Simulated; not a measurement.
## The substitutional impurity Ge_Sn in SnO2 (P4_2/mnm) at charge +1

Aim: the structure, spin and electronic states of Ge_Sn in SnO2 (P4_2/mnm) with charge +1. The model is a cell of 72 host atoms with 1 Sn taken out and 1 Ge put in.

Calculated with an electronic-structure code; plane-wave PAW DFT, r2SCAN; relaxation and single points of a defect supercell at fixed charge in a uniform background.

## 1. The starting structure

The cell holds 72 atoms: 23 Sn, 48 O and 1 Ge. Its edges and angles: a = 9.516 Å, b = 9.516 Å, c = 9.602 Å, α = 90.0°, β = 90.0°, γ = 90.0°. It derives from SnO2 (space group P4_2/mnm). Nearest the centre at fractional (0.500, 0.500, 0.667): Ge68 at 0.00 Å, O71 at 2.06 Å, O18 at 2.06 Å, O28 at 2.07 Å, O45 at 2.07 Å, O34 at 2.07 Å, O51 at 2.07 Å, Sn62 at 3.20 Å. The cell carries charge +1.

Coordinates:

```xyz
72
Lattice="9.5155 0.0000 0.0000 0.0000 9.5155 0.0000 0.0000 0.0000 9.6020" Properties=species:S:1:pos:R:3 pbc="T T T"
Sn    2.3789    2.3789    1.6003
Sn    0.0000    0.0000    0.0000
O     0.9233    3.8345    1.6003
O     3.8345    0.9233    1.6003
O     1.4556    1.4556    0.0000
O     3.3022    3.3022    0.0000
Sn    2.3789    2.3789    4.8010
Sn    0.0000    0.0000    3.2007
O     0.9233    3.8345    4.8010
O     3.8345    0.9233    4.8010
O     1.4556    1.4556    3.2007
O     3.3022    3.3022    3.2007
Sn    2.3789    2.3789    8.0017
Sn    0.0000    0.0000    6.4014
O     0.9233    3.8345    8.0017
O     3.8345    0.9233    8.0017
O     1.4556    1.4556    6.4014
O     3.3022    3.3022    6.4014
Sn    2.3789    7.1366    1.6003
Sn    0.0000    4.7578    0.0000
O     0.9233    8.5922    1.6003
O     3.8345    5.6810    1.6003
O     1.4556    6.2134    0.0000
O     3.3022    8.0599    0.0000
Sn    2.3789    7.1366    4.8010
Sn    0.0000    4.7578    3.2007
O     0.9233    8.5922    4.8010
O     3.8345    5.6810    4.8010
O     1.4556    6.2134    3.2007
O     3.3022    8.0599    3.2007
Sn    2.3789    7.1366    8.0017
Sn    0.0000    4.7578    6.4014
O     0.9233    8.5922    8.0017
O     3.8345    5.6810    8.0017
O     1.4556    6.2134    6.4014
O     3.3022    8.0599    6.4014
Sn    7.1366    2.3789    1.6003
Sn    4.7578    0.0000    0.0000
O     5.6810    3.8345    1.6003
O     8.5922    0.9233    1.6003
O     6.2134    1.4556    0.0000
O     8.0599    3.3022    0.0000
Sn    7.1366    2.3789    4.8010
Sn    4.7578    0.0000    3.2007
O     5.6810    3.8345    4.8010
O     8.5922    0.9233    4.8010
O     6.2134    1.4556    3.2007
O     8.0599    3.3022    3.2007
Sn    7.1366    2.3789    8.0017
Sn    4.7578    0.0000    6.4014
O     5.6810    3.8345    8.0017
O     8.5922    0.9233    8.0017
O     6.2134    1.4556    6.4014
O     8.0599    3.3022    6.4014
Sn    7.1366    7.1366    1.6003
Sn    4.7578    4.7578    0.0000
O     5.6810    8.5922    1.6003
O     8.5922    5.6810    1.6003
O     6.2134    6.2134    0.0000
O     8.0599    8.0599    0.0000
Sn    7.1366    7.1366    4.8010
Sn    4.7578    4.7578    3.2007
O     5.6810    8.5922    4.8010
O     8.5922    5.6810    4.8010
O     6.2134    6.2134    3.2007
O     8.0599    8.0599    3.2007
Sn    7.1366    7.1366    8.0017
Ge    4.7578    4.7578    6.4014
O     5.6810    8.5922    8.0017
O     8.5922    5.6810    8.0017
O     6.2134    6.2134    6.4014
O     8.0599    8.0599    6.4014
```

Known beforehand: the electronic dielectric constant, (4.60, 4.60, 4.91), and the static one, (13.48, 13.48, 10.42), from a response run on this crystal (DFPT, PBEsol) at that run's own cell.

The cell's shortest repeat is 9.5 Å.

The total moment is held at 1 μB.

## 2. Relaxing the atoms, r2SCAN

Random displacements of about 0.05 Å break the site symmetry at the start, so that the relaxation can reach a distorted minimum if there is one. Forces are taken at one point at (¼, ¼, ¼). The cell holds 1 electron fewer than the neutral one, with a uniform background that keeps it neutral on the whole. The electron count is odd, so at least one spin is unpaired; this run locks the moment at 1 μB.

qp1_M1.relax/input.yaml

```yaml
crystal:
  lattice:
    - [4.75775154, 0.0, 0.0]
    - [0.0, 4.75775154, 0.0]
    - [0.0, 0.0, 3.20068146]
  atoms:
    - { symbol: Sn, position: [0.5, 0.5, 0.5] }
    - { symbol: Sn, position: [0.0, 0.0, 0.0] }
    - { symbol: O, position: [0.19405723, 0.80594277, 0.5] }
    - { symbol: O, position: [0.80594277, 0.19405723, 0.5] }
    - { symbol: O, position: [0.30594277, 0.30594277, 0.0] }
    - { symbol: O, position: [0.69405723, 0.69405723, 0.0] }
  supercell: [2, 2, 3]
  defects: [{ substitution: { at: 67, symbol: Ge } }]
total_charge: 1
basis:
  ecutwfc: 500
  xc_grid: 2
hamiltonian:
  xc: r2scan
  pseudopotentials: { kind: paw, paw: { folder: soft_1 } }
kpoints:
  mp_grid: { grid: [1, 1, 1], shift: [0.25, 0.25, 0.25] }
magnetization:
  spin_polarized: true
  initial_magnetization: 1
  spin_locking: { lock_magnetization: hard }
scf:
  occupations: { method: fixed }
  max_iter: 60
output:
  forces: true
  charged_corrections: { epsilon: [4.6, 4.6, 4.91], static_epsilon: [13.48, 13.48, 10.42] }
relax:
  f_tol: 0.02
  max_steps: 80
  random_displacement: { amplitude: 0.05, seed: 9051 }
checkpoint:
  write: "../qp1_M1.relax.run"
  compress: false
  write_wavefunctions: true
  write_every: 100000
```

On the command line:

```console
$ dft run input.yaml --threads 4 --pin off --max-ram 15073MiB --backend cpu --events-out ev --progress --plain --runs-dir out
```

Numbers of over 12 decimals in the logs are rounded to 6 here.

Log:

```text
[... repeated set-up lines and file paths are left out, and long positions are rounded to six places ...]
Warning: This run holds its total moment fixed (magnetization.spin_locking.lock_magnetization: hard) and mixes its density by anderson or broyden (scf.mixing.algorithm, typed or taken by auto). [...]
Engine: dft, aarch64-unknown-linux-gnu
Pseudopotentials: kind: paw
Pseudopotential: Sn, paw, valence charge 14, recommended cutoff 500 eV (meta_gga), soft_1/Sn.paw
Pseudopotential: O, paw, valence charge 6, recommended cutoff 500 eV (meta_gga), soft_1/O.paw
Pseudopotential: Ge, paw, valence charge 14, recommended cutoff 500 eV (meta_gga), soft_1/Ge.paw
Functional definition: r2SCAN
  parameter k0 = 0.174
  parameter k1 = 0.065
  parameter a1 = 4.9479
  exchange = r2scan_x(k0 = k0, k1 = k1, a1 = a1)
  correlation = r2scan_c
Crystal: 72 atoms, lattice volume = 869.415 Å³
Basis set: ecut = 500 eV, 22119 PW (Γ), exchange–correlation on 144×144×144 points (8 copies of the dense FFT grid, shifted against one another)
Bands: 384, of which v1, the nominal top of the filled ones, is band 312 counted from 1 (311 counted from 0)
Symmetry: 1 space group operations
k-points: 1
Non-local potential: Sn, projectors of the file, l = 0: 2, l = 1: 2, l = 2: 2, l = 3: 1
Non-local potential: O, projectors of the file, l = 0: 2, l = 1: 2, l = 2: 1
Non-local potential: Ge, projectors of the file, l = 0: 2, l = 1: 2, l = 2: 3, l = 3: 1
PAW form: soft (Blöchl's): semilocal exchange-correlation on the pseudo side does not see the compensation charge
PAW frozen core: Sn, regenerated for the run's functional (the file was generated under x = pbe(κ = 0.804, μ = 0.219515), c = pbe(β = 0.066725))
PAW frozen core: O, regenerated for the run's functional (the file was generated under x = pbe(κ = 0.804, μ = 0.219515), c = pbe(β = 0.066725))
PAW frozen core: Ge, regenerated for the run's functional (the file was generated under x = pbe(κ = 0.804, μ = 0.219515), c = pbe(β = 0.066725))
PAW one-centre angular grid: Sn, 590 points (default); XC on 160 Gauss nodes
PAW one-centre angular grid: O, 302 points (default); XC on 160 Gauss nodes
PAW one-centre angular grid: Ge, 590 points (default); XC on 160 Gauss nodes
Initial density: superposition of atomic densities (chi_scale 0.1, normalization cell, long waves kept (reshape's long-wave potential 0.08 eV rms))
Starting moments: Σ|m| = 1 μB on 72 of 72 sites
Initial wavefunctions: pseudopotential atomic-orbital guess
Functional: x = r2scan, c = r2scan; τ floored in thin density (d = 2e-4 eV/Å³)
SCF iter   1: F=—  HF=-170504.933577 eV  |F-HF|=—  |Δ(HF+E_count)|=         —  Δρ=4.31e-2 (↑4.30e-2 ↓4.31e-2)  dr2=5.13e1  dr2_τ=1.50e0  dr2_m=1.40e-1  M=1.000 μB ∫|m|=1.065 μB  β_m=1.20  ethr=3.10e-3  ⟨swp⟩=4.0  Hψ=2868  notcnv=0  defer=140
preconditioner: auto → Resta (q_TF=auto, 2.581 Å⁻¹)  ε∞=3.2  [insulator: Δε(μ)=0.234 eV  Ē_g=21.089 eV  n_scr=250 (ndim 8)  ℏωp=31.4 eV  f_vac=0.000  ε∞_Penn≈3.2]
spin=Collinear: Resta preconditioning applied to the charge; magnetization (m = ρ↑ − ρ↓) channel mixes plain (no charge-response kernel on spin).
SCF iter   2: F=—  HF=-170500.130867 eV  |F-HF|=—  |Δ(HF+E_count)|=    4.80e0  Δρ=2.79e-2 (↑2.77e-2 ↓2.79e-2)  dr2=1.86e1  dr2_τ=1.42e-1  dr2_m=9.03e-2  M=1.000 μB ∫|m|=1.194 μB  β_m=1.20  ethr=3.10e-3  ⟨swp⟩=3.0  Hψ=1452  notcnv=0  defer=138  κ⁻¹=1.0e0(r=1)
SCF iter   3: F=—  HF=-170500.142793 eV  |F-HF|=—  |Δ(HF+E_count)|=   1.19e-2  Δρ=1.51e-2 (↑1.51e-2 ↓1.50e-2)  dr2=4.23e0  dr2_τ=5.44e-2  dr2_m=3.79e-2  M=1.000 μB ∫|m|=1.210 μB  β_m=1.20  ethr=2.98e-3  ⟨swp⟩=3.0  Hψ=1252  notcnv=0  defer=140  κ⁻¹=1.5e-1(r=2)
SCF iter   4: F=—  HF=-170500.475673 eV  |F-HF|=—  |Δ(HF+E_count)|=   3.33e-1  Δρ=7.62e-3 (↑7.46e-3 ↓7.62e-3)  dr2=9.00e-1  dr2_τ=2.10e-2  dr2_m=5.42e-3  M=1.000 μB ∫|m|=1.205 μB  β_m=1.20  ethr=6.79e-4  ⟨swp⟩=3.0  Hψ=1449  notcnv=0  defer=141  κ⁻¹=2.3e-2(r=3)
SCF iter   5: F=—  HF=-170500.554096 eV  |F-HF|=—  |Δ(HF+E_count)|=   7.84e-2  Δρ=3.66e-3 (↑3.11e-3 ↓3.66e-3)  dr2=1.84e-1  dr2_τ=6.94e-3  dr2_m=1.09e-2  M=1.000 μB ∫|m|=1.219 μB  β_m=1.20  ethr=1.44e-4  ⟨swp⟩=2.0  Hψ=821  notcnv=0  defer=141  κ⁻¹=1.5e-2(r=4)
SCF iter   6: F=—  HF=-170500.598768 eV  |F-HF|=—  |Δ(HF+E_count)|=   4.47e-2  Δρ=1.45e-3 (↑1.22e-3 ↓1.45e-3)  dr2=3.74e-2  dr2_τ=8.98e-4  dr2_m=1.02e-3  M=1.000 μB ∫|m|=1.204 μB  β_m=1.20  ethr=2.96e-5  ⟨swp⟩=3.0  Hψ=1009  notcnv=0  defer=141  κ⁻¹=1.5e-3(r=5)
SCF iter   7: F=—  HF=-170500.610867 eV  |F-HF|=—  |Δ(HF+E_count)|=   1.21e-2  Δρ=7.28e-4 (↑6.95e-4 ↓7.28e-4)  dr2=8.58e-3  dr2_τ=2.17e-4  dr2_m=1.66e-4  M=1.000 μB ∫|m|=1.196 μB  β_m=1.20  ethr=6.00e-6  ⟨swp⟩=2.5  Hψ=1131  notcnv=0  defer=141  κ⁻¹=2.1e-4(r=6)
SCF iter   8: F=—  HF=-170500.615775 eV  |F-HF|=—  |Δ(HF+E_count)|=   4.91e-3  Δρ=4.00e-4 (↑3.78e-4 ↓4.00e-4)  dr2=2.25e-3  dr2_τ=6.96e-5  dr2_m=4.94e-5  M=1.000 μB ∫|m|=1.199 μB  β_m=1.20  ethr=1.38e-6  ⟨swp⟩=2.5  Hψ=1236  notcnv=0  defer=141  κ⁻¹=1.2e-4(r=7)
SCF iter   9: F=—  HF=-170500.617288 eV  |F-HF|=—  |Δ(HF+E_count)|=   1.51e-3  Δρ=1.66e-4 (↑1.45e-4 ↓1.66e-4)  dr2=4.74e-4  dr2_τ=1.04e-5  dr2_m=9.44e-6  M=1.000 μB ∫|m|=1.199 μB  β_m=1.20  ethr=3.62e-7  ⟨swp⟩=3.0  Hψ=1257  notcnv=0  defer=141  κ⁻¹=1.2e-5(r=8)
SCF iter  10: F=—  HF=-170500.617334 eV  |F-HF|=—  |Δ(HF+E_count)|=   4.61e-5  Δρ=8.03e-5 (↑6.99e-5 ↓8.03e-5)  dr2=1.21e-4  dr2_τ=2.73e-6  dr2_m=5.10e-6  M=1.000 μB ∫|m|=1.198 μB  β_m=1.20  ethr=7.60e-8  ⟨swp⟩=2.0  Hψ=911  notcnv=0  defer=141  κ⁻¹=1.2e-5(r=8)
SCF iter  11: F=—  HF=-170500.617344 eV  |F-HF|=—  |Δ(HF+E_count)|=   9.55e-6  Δρ=3.75e-5 (↑3.42e-5 ↓3.75e-5)  dr2=3.56e-5  dr2_τ=4.67e-7  dr2_m=3.29e-7  M=1.000 μB ∫|m|=1.198 μB  β_m=1.20  ethr=1.95e-8  ⟨swp⟩=2.5  Hψ=1098  notcnv=0  defer=141  κ⁻¹=1.0e-5(r=8)
SCF iter  12: F=—  HF=-170500.617354 eV  |F-HF|=—  |Δ(HF+E_count)|=   1.01e-5  Δρ=1.59e-5 (↑1.25e-5 ↓1.59e-5)  dr2=3.95e-6  dr2_τ=1.15e-7  dr2_m=2.19e-7  M=1.000 μB ∫|m|=1.198 μB  β_m=1.20  ethr=1.61e-9  ⟨swp⟩=2.0  Hψ=2281  notcnv=0  κ⁻¹=5.9e-6(r=8)
SCF iter  13: F=-170500.617356 eV  HF=-170500.617356 eV  |F-HF|=4.57e-9  |Δ(HF+E_count)|=   2.04e-6  Δρ=8.41e-6 (↑8.33e-6 ↓8.41e-6)  dr2=9.25e-7  dr2_τ=3.83e-8  dr2_m=1.16e-8  M=1.000 μB ∫|m|=1.198 μB  ethr=6.35e-10  ⟨swp⟩=3.0  Hψ=1694  notcnv=0
SCF 1 converged in 13 iterations: F = -170500.617356 eV  dr2 = 9.25e-7
  greatest PAW one-centre occupation: 0.999 electrons in one spin orbital (limit 2), on the Ge atom at site 67 (counted from 0), in its partial waves of l = 2
relax step   1: F+E_penalty+E_count = -170500.61735590 eV  Δ(F+E_penalty+E_count) = +0.000e0 eV  max|allowed force component| = 2.489e0 eV/Å  Δτ_max = 0.0000 Å  (13 SCF iters, dr2 threshold 1.00e-5 eV, accepted)
[... the SCF cycles and remarks between the steps are left out from here to the last step ...]
relax step   2: F+E_penalty+E_count = -170502.58328159 eV  Δ(F+E_penalty+E_count) = -1.966e0 eV  max|allowed force component| = 7.999e-1 eV/Å  Δτ_max = 0.1435 Å  (8 SCF iters, dr2 threshold 1.00e-4 eV, accepted)
relax step   3: F+E_penalty+E_count = -170502.99513757 eV  Δ(F+E_penalty+E_count) = -4.119e-1 eV  max|allowed force component| = 1.334e-1 eV/Å  Δτ_max = 0.0695 Å  (8 SCF iters, dr2 threshold 4.00e-5 eV, accepted)
relax step   4: F+E_penalty+E_count = -170503.00237609 eV  Δ(F+E_penalty+E_count) = -7.239e-3 eV  max|allowed force component| = 1.769e-2 eV/Å  Δτ_max = 0.0115 Å  (8 SCF iters, dr2 threshold 1.11e-6 eV, accepted)
iter 1 solved again at ethr=4.07e-11 eV; its pass at ethr=3.10e-3 eV (dr2=2.54e-7 eV) is discarded
SCF iter   1: F=—  HF=-170503.002376 eV  |F-HF|=—  |Δ(HF+E_count)|=         —  Δρ=4.12e-6 (↑4.12e-6 ↓4.04e-6)  dr2=2.54e-7  dr2_τ=7.20e-9  dr2_m=2.84e-9  M=1.000 μB ∫|m|=1.198 μB  β_m=1.20  ethr=4.07e-11  ⟨swp⟩=1.0  Hψ=1918  notcnv=0  defer=136
SCF iter   2: F=—  HF=-170503.002376 eV  |F-HF|=—  |Δ(HF+E_count)|=   2.15e-7  Δρ=3.03e-6 (↑3.00e-6 ↓3.03e-6)  dr2=1.51e-7  dr2_τ=3.65e-9  dr2_m=7.32e-11  M=1.000 μB ∫|m|=1.198 μB  β_m=1.20  ethr=4.07e-11  ⟨swp⟩=2.0  Hψ=638  notcnv=0  defer=136  κ⁻¹=1.0e0(r=1)
SCF iter   3: F=-170503.002376 eV  HF=-170503.002376 eV  |F-HF|=2.74e-8  |Δ(HF+E_count)|=   2.58e-7  Δρ=1.19e-6 (↑1.17e-6 ↓1.19e-6)  dr2=3.13e-8  dr2_τ=5.09e-10  dr2_m=2.27e-10  M=1.000 μB ∫|m|=1.198 μB  ethr=1.61e-11  ⟨swp⟩=3.0  Hψ=2022  notcnv=0
SCF 5 converged in 3 iterations: F = -170503.002376 eV  dr2 = 3.13e-8
relax step   5: F+E_penalty+E_count = -170503.00237617 eV  Δ(F+E_penalty+E_count) = -7.590e-8 eV  max|allowed force component| = 1.758e-2 eV/Å  Δτ_max = 0.0000 Å  (3 SCF iters, accepted)
NSCF: frozen V_eff on 1 k-points
the band table was solved once a step of the walk had ended and its energy, with any forces and stress, was formed, with the checks that follow a solve (3364 applications of the Hamiltonian). They found nothing against the state; [...]
iter 1 solved again at ethr=5.05e-12 eV; its pass at ethr=3.10e-3 eV (dr2=3.14e-8 eV) is discarded
SCF iter   1: F=—  HF=-170503.002376 eV  |F-HF|=—  |Δ(HF+E_count)|=         —  Δρ=1.19e-6 (↑1.17e-6 ↓1.19e-6)  dr2=3.13e-8  dr2_τ=5.08e-10  dr2_m=2.27e-10  M=1.000 μB ∫|m|=1.198 μB  β_m=1.20  ethr=5.05e-12  ⟨swp⟩=1.0  Hψ=2134  notcnv=0
SCF iter   2: F=-170503.002376 eV  HF=-170503.002376 eV  |F-HF|=1.62e-8  |Δ(HF+E_count)|=   1.36e-8  Δρ=8.98e-7 (↑8.94e-7 ↓8.98e-7)  dr2=1.89e-8  dr2_τ=2.45e-10  dr2_m=1.44e-11  M=1.000 μB ∫|m|=1.198 μB  ethr=5.02e-12  ⟨swp⟩=2.0  Hψ=1399  notcnv=0
SCF 6 converged in 2 iterations: F = -170503.002376 eV  dr2 = 1.89e-8
NSCF: frozen V_eff on 1 k-points
the band table was solved once a step of the walk had ended and its energy, with any forces and stress, was formed, with the checks that follow a solve (2404 applications of the Hamiltonian). They found nothing against the state; [...]
SCF converged after 2 iterations
Stability not checked: this state was not tested for a lower state beside it, because the mixer in use, unlike msr1, does not test its closes by its own steps (another_mixer; see scf.mixing.algorithm and scf.lower_state_search)
Magnetization: 1.0000 μB (312.0000 up, 311.0000 down)
Absolute magnetization: 1.1980 μB (∫|ρ↑−ρ↓|, with the PAW one-centre terms)
Spin contamination: 0.0008 ħ² per cell (⟨S²⟩ above its minimum at these occupations)
Per-site moments (μB) at R_I (Å): [(-0.000527427, 0.849676), (-0.000506912, 0.852902), (0.013550, 0.849707), [... 69 left out ...]
Free energy (F): -170503.002376 eV
Harris-Foulkes:  -170503.002376 eV  (|F-HF|=1.62e-8)
Internal energy: -170503.002376 eV  (E = F + TS)
E sigma→0 (E₀):  -170503.002376 eV
Fermi energy:    8.572720 (↑ 8.572720, ↓ 8.418909) eV
--- Per-component energies (eV) ---
  E_band       = -2072.775415
  E_kinetic    = 12145.617995
  E_local      = -39513.050266  (includes V_loc(G=0)·N_el)
  E_nonlocal   = 6052.237122
  E_hartree    = 18004.081833
  E_xc         = -6088.212323
  E_vxc        = -6870.762615  (∫ρ·V_xc dr)
  E_paw        = -111155.143667  (= ΣΔE_a)
  E_vpaw       = -10326.017186  (= ΣTr[D̂ρ^β])
  E_aug_tail   = 0.014648  (compensation charges beyond the density's cutoff)
  E_vtau       = 431.021256  (kinetic-family band-sum trace: ∫τ·v_τ [+ j·A + Jᵃ·Aᵃ] dr)
  E_ewald      = -49962.841172
  E_core_change = 14.293453  (= ΣΔE_core)
  E_smearing   = -0.000000  (= −TS)
  E_closure    = -0.000000  (closes the sum)
  E_deformation_potential = 17.517394  (in the stress; not in F)
  Σ components = -170503.002376   (vs F -170503.002376, Δ=0.00e0)
--- Forces (eV/Å), atoms counted from 1 ---
  atom   1  Sn    -0.00241137    -0.00047196     0.00114707
  atom   2  Sn    -0.00204355    -0.00079190    -0.00398888
  [... 15 atoms left out ...]
  atom  18  O      0.00541034     0.00671885     0.00236491
  [... 9 atoms left out ...]
  atom  28  O      0.00005007    -0.00280528     0.00760028
  [... 5 atoms left out ...]
  atom  34  O     -0.00210474     0.00266622    -0.00711443
  [... 10 atoms left out ...]
  atom  45  O     -0.00120600     0.00048213     0.00770539
  [... 5 atoms left out ...]
  atom  51  O      0.00278864    -0.00110481    -0.00693317
  [... 1 atom left out ...]
  atom  53  O     -0.00106175     0.00340405    -0.00040838
  [... 2 atoms left out ...]
  atom  56  Sn     0.00289553     0.00265999     0.01759458
  [... 5 atoms left out ...]
  atom  62  Sn     0.00016051    -0.00273918    -0.01720396
  [... 5 atoms left out ...]
  atom  68  Ge    -0.00012068    -0.00127339    -0.00830945
  [... 2 atoms left out ...]
  atom  71  O     -0.00581956    -0.00686764    -0.00407866
  [... 1 atom left out ...]
  max |Σ_I F_I| component: 1.52e-4 eV/Å
--- Charged-cell corrections in eV (Makov–Payne, q = +1.000 e, ε = [13.480, 13.480, 10.420]) ---
  F (periodic)     = -170503.002376  (uncorrected; the corrections below are reported, never added to it)
  E_corr1          = +0.171879  (monopole, q²α_M/2ε̄L, of the cell on which ε is isotropic)
  F Makov-Payne    = -170502.830497  (F + E_corr1; no measured alignment; for a localised charge, not one spread in a band: unchecked)
  no potential alignment in this run, which stands beside a crystal: run the host's input off dft write-host-input, and read the two finished runs by dft place-levels (neither reads a slab, a wire or a sheet, whose cell leaves a vacuum)
--- Band table (eV) ---
  k-point 0 ↑: bands = ["-15.6831", "-15.6741", "-15.4838", "-15.4597", [... 376 left out ...] "20.6999", "20.7400", "20.7431", "20.7773"]
  k-point 0 ↓: bands = ["-15.6830", "-15.6738", "-15.4851", "-15.4616", [... 376 left out ...] "20.7111", "20.7512", "20.7552", "20.7877"]
--- Relaxed structure (5 steps of the walk, 5 accepted, 0 SCFs on fresh bases) ---
  F+E_penalty+E_count = -170503.00237617 eV   max|allowed force component| = 1.758e-2 eV/Å
  atoms:
    - { symbol: Sn, position: [0.249441, 0.249398, 0.166597] }
    - { symbol: Sn, position: [4.3419068612694226e-5, 2.2915473404131126e-5, -0.000698] }
    [... 15 atoms left out ...]
    - { symbol: O, position: [0.355647, 0.355573, 0.666656] }
    [... 9 atoms left out ...]
    - { symbol: O, position: [0.407110, 0.592808, 0.512795] }
    [... 5 atoms left out ...]
    - { symbol: O, position: [0.407298, 0.592955, 0.820429] }
    [... 10 atoms left out ...]
    - { symbol: O, position: [0.592803, 0.407113, 0.512793] }
    [... 5 atoms left out ...]
    - { symbol: O, position: [0.592988, 0.407288, 0.820426] }
    [... 1 atom left out ...]
    - { symbol: O, position: [0.654253, 0.150913, 0.666604] }
    [... 2 atoms left out ...]
    - { symbol: Sn, position: [0.500079, 0.500056, -0.003739] }
    [... 5 atoms left out ...]
    - { symbol: Sn, position: [0.500002, 0.500020, 0.336968] }
    [... 5 atoms left out ...]
    - { symbol: Ge, position: [0.500060, 0.500053, 0.666660] }
    [... 2 atoms left out ...]
    - { symbol: O, position: [0.644477, 0.644493, 0.666555] }
    [... 1 atom left out ...]
```

Run time: 6.1 min. Hardware: 4 threads of Arm Neoverse V1, shared host; peak memory 4.9 GiB.

Relaxation path:

| step | energy less that of the first step (eV) | largest force component (eV/Å) |
| --- | --- | --- |
| 1 | 0.0000 | 2.4891 |
| 2 | -1.9659 | 0.7999 |
| 3 | -2.3778 | 0.1334 |
| 4 | -2.3850 | 0.0177 |
| 5 | -2.3850 | 0.0176 |

The atoms that moved most (Å, from the sites as typed, ahead of the random displacement):

```csv
atom,dx,dy,dz,length
O45,-0.041,0.039,0.124,0.136
O28,0.039,-0.040,0.124,0.136
O51,-0.039,0.041,-0.123,0.136
O34,0.041,-0.039,-0.123,0.135
O18,0.081,0.081,0.001,0.115
O71,-0.081,-0.081,0.000,0.115
Sn7,0.029,0.028,0.008,0.041
Sn67,-0.028,-0.028,-0.008,0.041
```

The largest force component ends at 0.0176 eV/Å, within the tolerance of 0.02 eV/Å. The energy fell by 2.39 eV, counted from the randomly displaced start.

Neighbours of Ge68 at the end:

```
atom  distance (Å)
 O34         1.934
 O51         1.934
 O45         1.935
 O28         1.935
 O71         1.944
 O18         1.944
Sn56         3.165
Sn62         3.166
```

[end of part 1 of 2]

[Logs are printed without paths, hosts, clocks, repeated set-up lines and the standing remarks that a program may print on its own settings, such as how far it seeks lower states.]

[Hosts, paths, dates, database ids (printed as entryN), source tags and the programs' standing remarks are cut or masked in the printed files.]

[A defect's name tells the site on which it was built; relaxed atoms can leave that site.]

[For some hosts the program warned that the k-mesh of the response run may be too coarse for force constants and the static dielectric constant; such warnings are not shown here.]
